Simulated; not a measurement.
# Magnetic state of GdPd from several starts, part 2 of 2

Aim: find out whether GdPd carries moments, and which collinear order costs least.

Plane-wave spin-polarised DFT; first run at PBE with U = 6 eV on Gd f; each input names its own settings.

So far, largest site moment (μB): step 2 (order 1, typed as ferro ++) 7.10; step 3 (run 2 (antiferro q=(1/2,1/2,1/2) +−+−)) 7.08; step 4 (start 3: antiferro q=(0,1/2,0) +−−+) 7.07; step 5 (order 4, typed as antiferro +−) 7.08.

## Step 6: Order 5, typed as antiferro q=(0,0,1/2) +−+−

Level of this step: PBE with U = 6 eV on Gd f; plane-wave spin-polarised DFT, collinear, PAW, self-consistent single point; PAW set soft_1.

The cell is doubled to 8 atoms to hold this order.

Input file input.yaml:

```yaml
crystal:
  lattice:
    - [1.868, -5.275, 0.0]
    - [1.868, 5.275, 0.0]
    - [0.0, 0.0, 9.096]
  atoms:
    - { symbol: Gd, position: [0.86, 0.14, 0.125], spin: 7.0 }
    - { symbol: Gd, position: [0.86, 0.14, 0.625], spin: -7.0 }
    - { symbol: Gd, position: [0.14, 0.86, 0.375], spin: 7.0 }
    - { symbol: Gd, position: [0.14, 0.86, 0.875], spin: -7.0 }
    - { symbol: Pd, position: [0.585, 0.415, 0.125] }
    - { symbol: Pd, position: [0.585, 0.415, 0.625] }
    - { symbol: Pd, position: [0.415, 0.585, 0.375] }
    - { symbol: Pd, position: [0.415, 0.585, 0.875] }
magnetization:
  spin_polarized: true
kpoints:
  mp_grid: { grid: [10, 10, 5] }
hamiltonian:
  xc: pbe
  hubbard:
    sites: [{ species: Gd, l: f, u_eff: 6.0 }]
    projectors: ortho-atomic
  pseudopotentials: { kind: paw, paw: { folder: soft_1 } }
scf:
  occupations: { method: fermi_dirac, width: 0.05 }
  lower_state_search: "off"
checkpoint:
  write: ground.run
  compress: false
  write_wavefunctions: false
  write_every: 100000
```

Command:

```console
$ dft run input.yaml --threads 4 --pin off --max-ram 8192MiB --backend cpu --events-out ev --progress --plain --runs-dir out
```

Numbers of over 12 decimals in the logs are rounded to 6 here.

The log of the run:

```text
[...]
Crystal: 8 atoms, lattice volume = 179.259 Å³
Basis set: ecut = 420 eV, 3513 PW (Γ)
Bands: 104, of which v1, the nominal top of the filled ones, is band 72 counted from 1 (71 counted from 0)
Symmetry: 4 space group operations
[...]
k-points: 141 of 500
[...]
Starting moments: Σ|m| = 28 μB on 4 of 8 sites
[...]
Per-site moments (μB) at R_I (Å): [(7.075505, 1.196765625), (-7.075505, 1.196765625), (7.075505, 1.196765625), (-7.075505, 1.196765625), (-0.012761, 1.194664), (0.012761, 1.194664), (-0.012761, 1.194664), (0.012761, 1.194664)]
Free energy (F): -65228.385112 eV
[...]
Internal energy: -65228.346661 eV  (E = F + TS)
E sigma→0 (E₀):  -65228.365887 eV
Entropy (-TS):   -0.038450 eV (-4.806 meV/atom)
Fermi energy:    15.847135 eV
[...]
Occupation matrices written to <dir>
[key lines of the parts left out:]
SCF converged after 14 iterations
Magnetization: 0.0000 μB (72.0000 up, 72.0000 down)
```

It took 66 s on 4 threads of Arm Neoverse V2, shared host; peak memory 3.6 GiB.

The run ends antiferromagnetic, with moments up to 7.08 μB, 3.23 meV an atom above the first run in free energy.

## Step 7: Order 6, typed as antiferro q=(0,1/2,0) +−+−

This order needs a doubled cell of 8 atoms.

input.yaml, the sections that differ from step 6:

```yaml
crystal:
  lattice:
    - [1.868, -5.275, 0.0]
    - [3.736, 10.55, 0.0]
    - [0.0, 0.0, 4.548]
  atoms:
    - { symbol: Gd, position: [0.86, 0.07, 0.25], spin: 7.0 }
    - { symbol: Gd, position: [0.86, 0.57, 0.25], spin: -7.0 }
    - { symbol: Gd, position: [0.14, 0.43, 0.75], spin: 7.0 }
    - { symbol: Gd, position: [0.14, 0.93, 0.75], spin: -7.0 }
    - { symbol: Pd, position: [0.585, 0.2075, 0.25] }
    - { symbol: Pd, position: [0.585, 0.7075, 0.25] }
    - { symbol: Pd, position: [0.415, 0.2925, 0.75] }
    - { symbol: Pd, position: [0.415, 0.7925, 0.75] }
kpoints:
  mp_grid: { grid: [10, 5, 10] }
# magnetization, hamiltonian, scf, checkpoint: as in step 6
```

The log of the run:

```text
[...]
Crystal: 8 atoms, lattice volume = 179.259 Å³
Basis set: ecut = 420 eV, 3497 PW (Γ)
Bands: 104, of which v1, the nominal top of the filled ones, is band 72 counted from 1 (71 counted from 0)
Symmetry: 4 space group operations
[...]
k-points: 156 of 500
[...]
Starting moments: Σ|m| = 28 μB on 4 of 8 sites
[...]
Per-site moments (μB) at R_I (Å): [(7.088848, 1.196765625), (-7.088848, 1.196766), (7.088848, 1.196765625), (-7.088848, 1.196766), (-0.016232, 1.194664), (0.016232, 1.194664), (-0.016232, 1.194664), (0.016232, 1.194664)]
Free energy (F): -65228.405736 eV
[...]
Internal energy: -65228.367826 eV  (E = F + TS)
E sigma→0 (E₀):  -65228.386781 eV
Entropy (-TS):   -0.037910 eV (-4.739 meV/atom)
Fermi energy:    15.832187 eV
[...]
Occupation matrices written to <dir>
[key lines of the parts left out:]
SCF converged after 14 iterations
Magnetization: -0.0000 μB (72.0000 up, 72.0000 down)
```

Wall time 2.5 min (4 threads); peak memory 4.3 GiB; 9.8 min of CPU time.

The run ends antiferromagnetic, with moments up to 7.09 μB, 0.647 meV an atom above the first run in free energy.

## Step 8: Energies of the orders

Lowest of the starts tried; no proof of the ground state. Ranking, by row:

```
                   typed order        final state  order kept  energy over the lowest (meV an atom)  energy (meV a magnetic atom)  largest moment (μB)  net moment (μB a cell)  atoms
                      ferro ++      ferromagnetic         yes                                     0                             0                7.099                   14.65      4
    antiferro q=(0,1/2,0) +-+-  antiferromagnetic         yes                                 0.647                         1.294                7.089                       0      8
antiferro q=(1/2,1/2,1/2) +-+-  antiferromagnetic         yes                                 2.659                         5.318                7.078                       0      8
                  antiferro +-  antiferromagnetic         yes                                 3.108                         6.216                7.075                       0      4
    antiferro q=(0,0,1/2) +-+-  antiferromagnetic         yes                                 3.225                         6.451                7.076                       0      8
    antiferro q=(0,1/2,0) +--+  antiferromagnetic         yes                                  3.84                          7.68                7.072                       0      8
```

## Step 9: Results

```
lowest state found                : ferromagnetic (typed ferro ++)
largest site moment in that state : 7.10 μB
net moment a cell in that state   : 14.7 μB
next state                        : antiferromagnetic, 1.29 meV a magnetic atom higher
```

What this shows: Of the runs that finished, the ferromagnetic state from the start «ferro ++» lies lowest, with moments up to 7.10 μB, 1.3 meV a magnetic atom below the next, an antiferromagnetic state. The two lowest states lie so close that the mesh, the functional or spin–orbit coupling could swap them. The moments on Gd change by no more than 1 % between the orders, so they keep their size. These are free energies at a smearing of 0.05 eV; extrapolated to zero width the step to the next state is 0.322 meV a magnetic atom.

Caveats: Only free energies at a smearing of 0.05 eV are compared; with states at the Fermi level the differences shift at zero width. Only 6 distinct collinear end states were compared; further patterns, canted and longer-period orders are not in the ranking. The cell is a database entry; whether it is the phase that this substance takes at low temperature was not checked, so the results belong to this structure alone. The program's own search for lower states was off in the run that this rests on. The 4f shell is half filled, so it carries no orbital moment to first order.

[Logs and program files are shortened in this print: banners, set-up blocks, solver, clock and traceback lines can be left out without a mark of their own.]

[Logs are printed without paths, hosts, clocks, repeated set-up lines and the standing remarks that a program may print on its own settings, such as how far it seeks lower states.]

[Hosts, paths, dates, database ids (printed as entryN), source tags and the programs' standing remarks are cut or masked in the printed files.]

[Where a cell is said to come from a database of computed structures, the database is the Materials Project.]
